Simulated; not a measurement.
# LuBi: transport Debye temperature and temperature coefficient from the phonon-limited resistivity

A resistance measured on LuBi must be corrected for temperature before samples can be compared, and the correction needs the temperature coefficient near 293 K. It also helps to know how far down in temperature a simple law still holds. Here the phonon-limited resistivity, computed from first principles at five temperatures from 150 to 500 K, is fitted with the high-temperature Bloch-Grüneisen law. The fit is then tested at 100 K, a computed point withheld from it. Starting structures of one or more of the runs were taken from the Materials Project.

| quantity | symbol | value | unit | origin |
| --- | --- | --- | --- | --- |
| withheld temperature | $T^*$ | 100 | K | setting of the series |
| resistivity at 150 K (from the table) | $\rho_1$ | 9.574 | µΩ cm | computed [1] |
| resistivity at 200 K (from the table) | $\rho_2$ | 13.220 | µΩ cm | computed [1] |

[1] Computed: unnamed code, DFT PBEsol, scalar-relativistic, plane waves, PAW; PAW set soft_1.

## A student's solution (contains a mistake)

At high temperature the thermal factor of each phonon is $1-x^2/12$, with $x=\hbar\omega/k_BT$. I put the Debye temperature in place of $\hbar\omega/k_B$:

$$\rho=AT\left[1-\frac{\theta_R^2}{12\,T^2}\right].$$

With $T$ in K and $\rho$ in µΩ cm, I plot $Y=10^3\rho/T$ against $X=10^6/T^2$ and fit a line by least squares.

Fitted rows; u = X less its mean, w = Y less its mean; the sums of the last two columns are S_xx and S_xy (computed: unnamed code, DFT PBEsol, scalar-relativistic, plane waves, PAW; PAW set soft_1):

| T (K) | ρ (µΩ cm) | X | Y | u | w | u² | u·w |
| --- | --- | --- | --- | --- | --- | --- | --- |
| 150 | 9.574 | 44.444 | 63.83 | 26.2830 | −3.020 | 690.8 | −79.37 |
| 200 | 13.220 | 25.000 | 66.10 | 6.8390 | −0.750 | 46.8 | −5.13 |
| 300 | 20.310 | 11.111 | 67.70 | −7.0500 | 0.850 | 49.7 | −5.99 |
| 400 | 27.290 | 6.250 | 68.22 | −11.9110 | 1.370 | 141.9 | −16.32 |
| 500 | 34.200 | 4.000 | 68.40 | −14.1610 | 1.550 | 200.5 | −21.95 |
| sum |  | 90.805 | 334.25 |  |  | 1129.7 | −128.76 |
| mean |  | 18.1610 | 66.850 |  |  |  |  |

The slope is

$$b=\frac{S_{xy}}{S_{xx}}=\frac{-128.76}{1129.7}=-0.114,$$

and the intercept, which is $10^3A$, is

$$a=\bar Y-b\bar X=66.850+0.114\times18.1610=68.920.$$

Hence

$$\theta_R=\sqrt{\frac{12\times10^6\times0.114}{68.920}}=141\ \text{K}.$$

## Tutor's comments: a mean frequency is not a cutoff

The line is fitted correctly, but the factor 12 belongs to a lattice in which all modes have one frequency. What has been found is the root-mean-square frequency of the transport spectrum, expressed as a temperature. The Debye temperature $\theta_R$ is the upper end of that spectrum and must be higher.

Putting 141 K back into a Bloch-Grüneisen curve with the same $A$ would have shown the mistake. The reduction below $AT$, about 7 % at 150 K, would shrink to two thirds of its size. The curve would then pass 2 to 3 % above the coldest fitted row, although the fitted line follows that row to better than 0.1 %.

## From the Boltzmann equation to the factor 18

The lowest-order variational solution of the Boltzmann equation, with electronic properties taken as constant within $k_BT$ of the Fermi level, gives

$$\rho\propto T\int\frac{d\omega}{\omega}\,\alpha^2F_{\rm tr}(\omega)\left[\frac{x/2}{\sinh(x/2)}\right]^2 .$$

For $k_BT$ well above the phonon energies the bracket is expanded:

$$\left[\frac{x/2}{\sinh(x/2)}\right]^2=1-\frac{x^2}{12}+\frac{x^4}{240}-\dots$$

Let $\mu_n$ be the mean of $(\hbar\omega/k_B)^n$ under the weight $\alpha^2F_{\rm tr}/\omega$. Stopping at the second term gives $\rho=AT[1-\mu_2/12T^2]$.

The Bloch-Grüneisen model sets $\alpha^2F_{\rm tr}\propto\omega^4$ up to the cutoff, so the weight is $\omega^3$ and

$$\mu_2=\theta_R^2\,\frac{\int_0^1u^5du}{\int_0^1u^3du}=\frac23\theta_R^2,\qquad \rho=AT\left[1-\frac{\theta_R^2}{18\,T^2}\right].$$

The same integrals give $\mu_4=\theta_R^4/2$, so the first omitted term in the bracket is $+\theta_R^4/480T^4$.

## The Debye temperature and the quality of the line

The slope of $Y$ against $X$ is $-10^3A\theta_R^2/(18\times10^6)$, and therefore

$$\theta_R=\sqrt{\frac{-18\times10^6\,b}{a}}=\sqrt{\frac{18\times10^6\times0.114}{68.920}}=173\ \text{K}.$$

Residuals of the line, Y less (intercept + slope × X) (arithmetic):

| X | Y | line | residual |
| --- | --- | --- | --- |
| 44.444 | 63.83 | 63.853 | −0.023 |
| 25.000 | 66.10 | 66.070 | 0.030 |
| 11.111 | 67.70 | 67.653 | 0.047 |
| 6.250 | 68.22 | 68.207 | 0.013 |
| 4.000 | 68.40 | 68.464 | −0.064 |

The root of the sum of squared residuals over $n-2=3$ is the scatter, $s=0.051$ in units of $Y$.

## Resistivity and temperature coefficient at 293 K

$$\rho_{293}=\frac{293}{10^3}\left[68.920-0.114\times\frac{10^6}{293^2}\right]=19.80\ \text{µΩ cm}$$

Since $\rho=AT+B/T$ has the derivative $A-B/T^2$, and $B$ is negative here,

$$\alpha_{293}=\frac{1}{19.80}\times\frac{1}{10^3}\left[68.920+0.114\times\frac{10^6}{293^2}\right]=3.55\times10^{-3}\ \text{K}^{-1}.$$

This lies a little above $1/T$, about $3.4\times10^{-3}$ K⁻¹, as it must when $\rho$ runs below strict proportionality.

## Extrapolation to 100 K

At $T^*=100$ K, $X^*=10^6/100^2=100.0$, and the law predicts

$$\rho^*=\frac{100}{10^3}\left[68.920-0.114\times100.0\right]=5.752\ \text{µΩ cm}.$$

A straight line in $\rho$ against $T$ through the two coldest fitted rows gives

$$\rho^*_{\rm lin}=13.220+\frac{13.220-9.574}{200-150}\,(100-200)=5.928\ \text{µΩ cm}.$$

The standard error of $Y$ for the first prediction is

$$\sigma_{\rm pred}=0.051\sqrt{1+\frac15+\frac{(100.0-18.1610)^2}{1129.7}}=0.14,$$

or 0.014 µΩ cm in $\rho^*$. The rows are computed, so their scatter is misfit and rounding. This error is a guide without a confidence level.

## What the hottest rows show

Further members of the series, neither fitted nor withheld (outside the range of the series, or beyond five rows) (computed: unnamed code, DFT PBEsol, scalar-relativistic, plane waves, PAW; PAW set soft_1):

| T (K) | ρ (µΩ cm) |
| --- | --- |
| 20 | 0.176 |
| 50 | 1.735 |
| 80 | 4.149 |
| 273 | 18.410 |
| 600 | 41.060 |
| 800 | 54.660 |

The law requires $Y$ to keep rising towards its intercept, yet in these rows it falls by about 0.1 between 600 and 800 K.

| quantity | model | reference value | unit | model less reference |
| --- | --- | --- | --- | --- |
| ρ at 100 K, series | 5.752 | 5.757 (a) | µΩ cm | −0.0050 (−0.1 %) |
| the same, straight line | 5.928 | 5.757 (a) | µΩ cm | +0.17 (+3.0 %) |
| θ_R, against the Debye temperature of the second moment of the phonon spectrum | 173 | 173 (b) | K | 0 (+0.0 %) |

(a) Full calculation of the withheld temperature, by the program, DFT PBEsol, scalar-relativistic, plane waves, PAW; PAW set soft_1.

(b) Full calculation, as in [1].

## How much the agreement proves

The references are calculations from the same program and level, so the comparison tests the form of the law and not the resistivity of a real crystal. At 100 K the law agrees with the full calculation to 0.1 %, while the straight line is 3.0 % too high because it ignores the downward bend of $\rho(T)$. Against the further rows the law is about 1.5 % too low at 80 K and about a third too low at 50 K, so it serves down to about 80 K.

The agreement is nevertheless better than the truncated law deserves. At 100 K the omitted term $\theta_R^4/480T^4$ is about 2 % of $AT$. At 150 K it is about 0.4 %, which the fitted slope absorbs and carries to 100 K as roughly 0.9 %. The prediction should therefore be about 1 % too low. A spectrum other than $\omega^4$ does not remove this: for a given $\mu_2$, $\mu_4$ cannot be less than $\mu_2^2$, which is only one ninth below the value used.

Something must push the other way, and the residuals show its sign. Both end rows lie below the line and the middle rows above it, whereas the positive $T^{-4}$ term would bend $Y$ in the opposite sense. The tabulated resistivities come from the full solution of the linearised Boltzmann equation, whereas the law rests on the lowest-order one. Computed on the same mesh, the lowest-order resistivity keeps $Y$ rising up to 800 K, and the same fit to it falls a little over 1 % short at 100 K, as expected. The full solution lies below the lowest-order one by about 1 % between 200 and 400 K, but by nearly 3 % at 100 K. This extra lowering brings the reference down to the prediction.

The scattering mesh is not converged: from the next coarser mesh to this one the resistivity changes by about 9 %, almost equally from 100 to 300 K. The absolute resistivity at 293 K is therefore less certain than the temperature coefficient.

The equality of the two Debye temperatures is also partly fortuitous. They weight the modes differently, and the omitted term flattens the slope and so lowers the fitted $\theta_R$ by about 5 K.

## The next calculation

The first step is to fit the full Bloch-Grüneisen integral to the same five rows. It would raise $\theta_R$ by several kelvin and the prediction at 100 K by about 1 %, which would put it above the reference.

For a real crystal, spin-orbit coupling, which is strong in bismuth and absent from these scalar-relativistic runs, should be included, and the scattering mesh made finer. The phonons and their coupling should then be computed at the thermally expanded volume. Softer phonons would raise the resistivity most at high temperature, and with it the coefficient at 293 K. Defects act the other way on the coefficient, because they add resistivity that hardly changes with temperature.

Wall times in the study that this comes from, which may hold more runs than are used here (PBEsol, LuBi, 2 atoms, cutoff 420 eV), all on 1 × NVIDIA GB200 (shared by up to 2 runs) with 16 threads of Arm Neoverse V2, shared host:

| run | k-mesh | q-mesh | dense mesh | wall time |
| --- | --- | --- | --- | --- |
| cell relaxation | 8×8×8 | – | – | 3.4 s |
| DFPT phonons and electron-phonon coupling | 16×16×16 | 4×4×4 | 28×28×28 | 49 s |
